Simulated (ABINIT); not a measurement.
# How the form of the self-energy moves the gap of Ca2Pb (Fm-3m), part 2 of 2

Wanted: the gap of Ca2Pb (Fm-3m) under several approximations, with cost.

ABINIT 10.8.3.22 (patched build); LDA and many-body steps on it, plane waves. Known limits of the many-body steps: not at the basis limit; model gap, bands may invert with spin-orbit coupling; exchange with frozen shells missing; mesh may overstate the screening; no spin-orbit coupling; coarse k mesh.

So far. Step 5 (G0W0, Hybertsen-Louie plasmon pole): Against G0W0 in ABINIT (2×2×2 mesh, 99 bands, screening to 122.5 eV, Godby-Needs plasmon pole), the gap moves by −0.098 eV. Step 6 (G0W0, von der Linden-Horsch plasmon pole): Against G0W0 in ABINIT (2×2×2 mesh, 99 bands, screening to 122.5 eV, Godby-Needs plasmon pole), the gap moves by −0.009 eV.

**7. G0W0, Engel-Farid plasmon pole**

Level of this step: G0W0 on LDA, plane waves, norm-conserving pseudopotentials (ABINIT).

run.abi reads:

```
acell 3*1.0 Angstrom
rprim 
  0.000000000000 3.801573480000 3.801573480000
  3.801573480000 0.000000000000 3.801573480000
  3.801573480000 3.801573480000 0.000000000000
ntypat 2
znucl 20 82
natom 3
typat 1 1 2
xred 
  0.750000000000 0.750000000000 0.750000000000
  0.250000000000 0.250000000000 0.250000000000
  0.000000000000 0.000000000000 0.000000000000
pp_dirpath "pseudos"
pseudos "Ca.upf, Pb.upf"
ecut 30
ngkpt 2 2 2
nshiftk 1
shiftk 0 0 0
kptopt 1
chksymbreak 0
istwfk *1
occopt 1
irdwfk 1
optdriver 4
nband 99
gwcalctyp 0
ecutsigx 30
symsigma 1
nkptgw 3
kptgw 
  0.5000000000 0.0000000000 0.0000000000
  0.5000000000 0.5000000000 0.0000000000
  0.0000000000 0.0000000000 0.0000000000
bdgw 
  16 20
  16 19
  15 20
ecuteps 4.5
irdscr 1
ppmodel 4
indata_prefix "in"
outdata_prefix "out"
tmpdata_prefix "tmp"
```

Launch:

```bash
$ abinit run.abi > log
```

Numbers of over 12 decimals in the logs are rounded to 6 here.

The program printed:

```text
.Version 10.8.3.22 of ABINIT. v10.8.2 released Aug 2026.

 Symmetries : space group Fm -3 m (#225); Bravais cF (face-center cubic)
[... echo of the input left out ...]
== DATASET  1 ==================================================================
-   mpi_nproc: 1, omp_nthreads: -1 (-1 if OMP is not activated)

--- !DatasetInfo
iteration_state: {dtset: 1, }
dimensions: {natom: 3, nkpt: 3, mband: 99, nsppol: 1, nspinor: 1, nspden: 1, mpw: 5817, }
cutoff_energies: {ecut:  30.0, pawecutdg:  -1.0, }
[...]
Minimum direct gap =   1.3826 [eV], located at k-point      :   0.0000  0.0000  0.0000
   Fundamental gap    =   1.1917 [eV], Top of valence bands at :   0.5000  0.0000  0.0000
                                       Bottom of conduction at :   0.5000  0.5000  0.0000

== END DATASET(S) ==============================================================
================================================================================

 -outvars: echo values of variables after computation  --------
           etotal      0.0000000000E+00
            nband          99
             nkpt           3
          spgroup         225
 [... the other variables as echoed above ...]

 Calculation completed.
```

Wall time 14 s (1 MPI rank of Arm Neoverse V1, shared host); peak memory 0.36 GiB.

This step gave:

| Item | Value |
| --- | --- |
| G0W0 gap on the points computed | 1.192 eV |
| starting gap on the mesh | 0.6721 eV |
| k of the valence top | 0.5, 0, 0 |
| k of the conduction bottom | 0.5, 0.5, 0 |
| least direct G0W0 gap on the computed points | 1.383 eV |

Against G0W0 in ABINIT (2×2×2 mesh, 99 bands, screening to 122.5 eV, Godby-Needs plasmon pole), the gap moves by −0.027 eV.

**8. One-shot SEX**

This step: one-shot SEX on LDA, plane waves, norm-conserving pseudopotentials.

Edit run.abi of step 7 so:

```diff
@@ -26,3 +26,3 @@
 nband 99
-gwcalctyp 0
+gwcalctyp 6
 ecutsigx 30
@@ -40,3 +40,2 @@
 irdscr 1
-ppmodel 4
 indata_prefix "in"
```

Launch:

```bash
$ abinit run.abi > log
```

The program printed:

```text
.Version 10.8.3.22 of ABINIT. v10.8.2 released Aug 2026.

 Symmetries : space group Fm -3 m (#225); Bravais cF (face-center cubic)
[... echo of the input left out ...]
== DATASET  1 ==================================================================
-   mpi_nproc: 1, omp_nthreads: -1 (-1 if OMP is not activated)

--- !DatasetInfo
iteration_state: {dtset: 1, }
dimensions: {natom: 3, nkpt: 3, mband: 99, nsppol: 1, nspinor: 1, nspden: 1, mpw: 5817, }
cutoff_energies: {ecut:  30.0, pawecutdg:  -1.0, }
[...]
19   5.088 -11.732  -5.682   2.425   1.000   0.000  -3.256   8.476  13.564
       20   5.088 -11.732  -5.682   2.425   1.000   0.000  -3.256   8.476  13.564

 New Fermi energy :        2.826037E-01 Ha ,    7.690039E+00 eV

== END DATASET(S) ==============================================================
================================================================================

 -outvars: echo values of variables after computation  --------
           etotal      0.0000000000E+00
            nband          99
             nkpt           3
          spgroup         225
 [... the other variables as echoed above ...]

 Calculation completed.
```

Run time: 5.4 s. Hardware: 1 MPI rank; peak memory 0.29 GiB.

Numbers from this step:

```
quasiparticle gap on the points computed              : 0.1680 eV
starting gap on the mesh                              : 0.6721 eV
k of the valence top                                  : 0.5, 0, 0
k of the conduction bottom                            : 0.5, 0.5, 0
least direct quasiparticle gap on the computed points : 0.5910 eV
```

Against G0W0 in ABINIT (2×2×2 mesh, 99 bands, screening to 122.5 eV, Godby-Needs plasmon pole), the gap moves by −1.051 eV.

**9. One-shot COHSEX**

This step: one-shot COHSEX on LDA, plane waves, norm-conserving pseudopotentials.

Edit run.abi of step 8 so:

```diff
@@ -26,3 +26,3 @@
 nband 99
-gwcalctyp 6
+gwcalctyp 7
 ecutsigx 30
```

Launch:

```bash
$ abinit run.abi > log
```

The program printed:

```text
.Version 10.8.3.22 of ABINIT. v10.8.2 released Aug 2026.

 Symmetries : space group Fm -3 m (#225); Bravais cF (face-center cubic)
[... echo of the input left out ...]
== DATASET  1 ==================================================================
-   mpi_nproc: 1, omp_nthreads: -1 (-1 if OMP is not activated)

--- !DatasetInfo
iteration_state: {dtset: 1, }
dimensions: {natom: 3, nkpt: 3, mband: 99, nsppol: 1, nspinor: 1, nspden: 1, mpw: 5817, }
cutoff_energies: {ecut:  30.0, pawecutdg:  -1.0, }
[...]
Minimum direct gap =   1.7822 [eV], located at k-point      :   0.0000  0.0000  0.0000
   Fundamental gap    =   1.6382 [eV], Top of valence bands at :   0.5000  0.0000  0.0000
                                       Bottom of conduction at :   0.5000  0.5000  0.0000

== END DATASET(S) ==============================================================
================================================================================

 -outvars: echo values of variables after computation  --------
           etotal      0.0000000000E+00
            nband          99
             nkpt           3
          spgroup         225
 [... the other variables as echoed above ...]

 Calculation completed.
```

Wall time 5.5 s (1 MPI rank); peak memory 0.29 GiB.

This step gave:

```
quasiparticle gap on the points computed              : 1.638 eV
starting gap on the mesh                              : 0.6721 eV
k of the valence top                                  : 0.5, 0, 0
k of the conduction bottom                            : 0.5, 0.5, 0
least direct quasiparticle gap on the computed points : 1.782 eV
```

Against G0W0 in ABINIT (2×2×2 mesh, 99 bands, screening to 122.5 eV, Godby-Needs plasmon pole), the gap moves by +0.419 eV.

**10. One-shot Hartree-Fock**

This step: one-shot Hartree-Fock on LDA, plane waves, norm-conserving pseudopotentials.

Edit run.abi of step 9 so:

```diff
@@ -25,4 +25,4 @@
 optdriver 4
-nband 99
-gwcalctyp 7
+nband 21
+gwcalctyp 5
 ecutsigx 30
@@ -38,4 +38,4 @@
   15 20
-ecuteps 4.5
-irdscr 1
+ixc_sigma 40
+fftgw 31
 indata_prefix "in"
```

Launch:

```bash
$ abinit run.abi > log
```

The program printed:

```text
.Version 10.8.3.22 of ABINIT. v10.8.2 released Aug 2026.

 Symmetries : space group Fm -3 m (#225); Bravais cF (face-center cubic)
[... echo of the input left out ...]
== DATASET  1 ==================================================================
-   mpi_nproc: 1, omp_nthreads: -1 (-1 if OMP is not activated)

--- !DatasetInfo
iteration_state: {dtset: 1, }
dimensions: {natom: 3, nkpt: 3, mband: 21, nsppol: 1, nspinor: 1, nspden: 1, mpw: 5817, }
cutoff_energies: {ecut:  30.0, pawecutdg:  -1.0, }
[...]
Minimum direct gap =   5.9966 [eV], located at k-point      :   0.0000  0.0000  0.0000
   Fundamental gap    =   5.9966 [eV], Top of valence bands at :   0.0000  0.0000  0.0000
                                       Bottom of conduction at :   0.0000  0.0000  0.0000

== END DATASET(S) ==============================================================
================================================================================

 -outvars: echo values of variables after computation  --------
           etotal      0.0000000000E+00
            nband          21
             nkpt           3
          spgroup         225
 [... the other variables as echoed above ...]

 Calculation completed.
```

It took 4.7 s on 1 MPI rank; peak memory 0.26 GiB.

This step gave:

```yaml
quasiparticle_gap_on_the_points_computed: 5.997 eV
starting_gap_on_the_mesh: 0.6721 eV
k_of_the_valence_top: 0, 0, 0
k_of_the_conduction_bottom: 0, 0, 0
least_direct_quasiparticle_gap_on_the_computed_points: 5.997 eV
```

Against G0W0 in ABINIT (2×2×2 mesh, 99 bands, screening to 122.5 eV, Godby-Needs plasmon pole), the gap moves by +4.778 eV.

**11. The runs together**

Times are wall times on 1 MPI rank of Arm Neoverse V1, shared host, good to a factor of about two. A run's time includes the screening step that it read.

| run | mesh | bands | screening cutoff (eV) | DFT gap (eV) | gap on the mesh (eV) | direct (eV) | ε∞ used | time |
| --- | --- | --- | --- | --- | --- | --- | --- | --- |
| G0W0, Godby-Needs plasmon pole | 2×2×2 | 99 | 122.5 | 0.672 | 1.219 | 1.473 | 56.93 | 59 s |
| G0W0, Hybertsen-Louie plasmon pole | 2×2×2 | 99 | 122.5 | 0.672 | 1.121 | 1.305 | 56.93 | 58 s |
| G0W0, von der Linden-Horsch plasmon pole | 2×2×2 | 99 | 122.5 | 0.672 | 1.210 | 1.471 | 56.93 | 39 s |
| G0W0, Engel-Farid plasmon pole | 2×2×2 | 99 | 122.5 | 0.672 | 1.192 | 1.383 | 56.93 | 39 s |
| one-shot SEX | 2×2×2 | 99 | 122.5 | 0.672 | 0.168 | 0.591 | 56.93 | 31 s |
| one-shot COHSEX | 2×2×2 | 99 | 122.5 | 0.672 | 1.638 | 1.782 | 56.93 | 31 s |
| one-shot Hartree-Fock | 2×2×2 | - | - | 0.672 | 5.997 | 5.997 | - | 4.7 s |

**12. What came out**

* G0W0, Godby-Needs plasmon pole: 1.219 eV
* G0W0, Hybertsen-Louie plasmon pole: 1.121 eV
* G0W0, von der Linden-Horsch plasmon pole: 1.210 eV
* G0W0, Engel-Farid plasmon pole: 1.192 eV
* one-shot SEX: 0.168 eV
* one-shot COHSEX: 1.638 eV
* one-shot Hartree-Fock: 5.997 eV
* known limits: not at the basis limit; model gap, bands may invert with spin-orbit coupling; exchange with frozen shells missing; mesh may overstate the screening; no spin-orbit coupling; coarse k mesh

What this shows: G0W0, Hybertsen-Louie plasmon pole: −0.098 eV against G0W0, Godby-Needs plasmon pole. G0W0, von der Linden-Horsch plasmon pole: −0.009 eV against G0W0, Godby-Needs plasmon pole. G0W0, Engel-Farid plasmon pole: −0.027 eV against G0W0, Godby-Needs plasmon pole. One-shot SEX: −1.051 eV against G0W0, Godby-Needs plasmon pole. One-shot COHSEX: +0.419 eV against G0W0, Godby-Needs plasmon pole. One-shot Hartree-Fock: +4.778 eV against G0W0, Godby-Needs plasmon pole. Bare exchange alone opens the gap to 6.00 eV; against G0W0, correlation takes back 4.78 eV. Static COHSEX lies above G0W0: it lacks the factor Z and overstates the Coulomb hole of the filled states. Bands and cutoff are finite, so the gap is not at the basis limit. The miss can reach some tenths of an eV and take either sign; the mesh is an error of its own. The 2×2×2 mesh is coarse for this cell, which bears on the long-range parts of exchange and screening. Where an edge is built on 6p states of lead, bismuth or thallium, scalar-relativistic gaps usually stand too wide, by a few tenths to over one eV. With atoms this heavy and so narrow a gap, spin-orbit coupling can invert the bands. These scalar-relativistic gaps are then model values, not to be set against experiment, and a spin-orbit change taken from DFT can't simply be added. The norm-conserving file of at least one element keeps a d shell over frozen s and p shells of the same row. Exchange with those shells is missing from the self-energy, an error of 0.3 to 0.9 eV in cases checked, whose sign depends on which edge lies on those atoms. For the LDA start: The RPA ε∞ on this mesh reaches over 25; with a narrow direct gap a coarse mesh can overstate it, and the correction is then too small.

[Paths, hosts, dates, memory and timing lines, banners, echoed tables and standing remarks are left out of the program output.]

[Logs are printed without paths, hosts, clocks, repeated set-up lines and the standing remarks that a program may print on its own settings, such as how far it seeks lower states.]

[Runs of the session that timed out or met a known fault of the program may be left out.]

[Hosts, paths, dates, database ids (printed as entryN), source tags and the programs' standing remarks are cut or masked in the printed files.]

[G0W0 gaps are taken among the corrected bands and points alone; a level outside them can change the order at an edge.]

[Where the unnamed code stands beside ABINIT at settings called matched, ABINIT's density can come from a denser mesh and the files from another edition; pairs whose starting gaps differed by over 0.03 eV were left out, so agreement reads better than it is.]
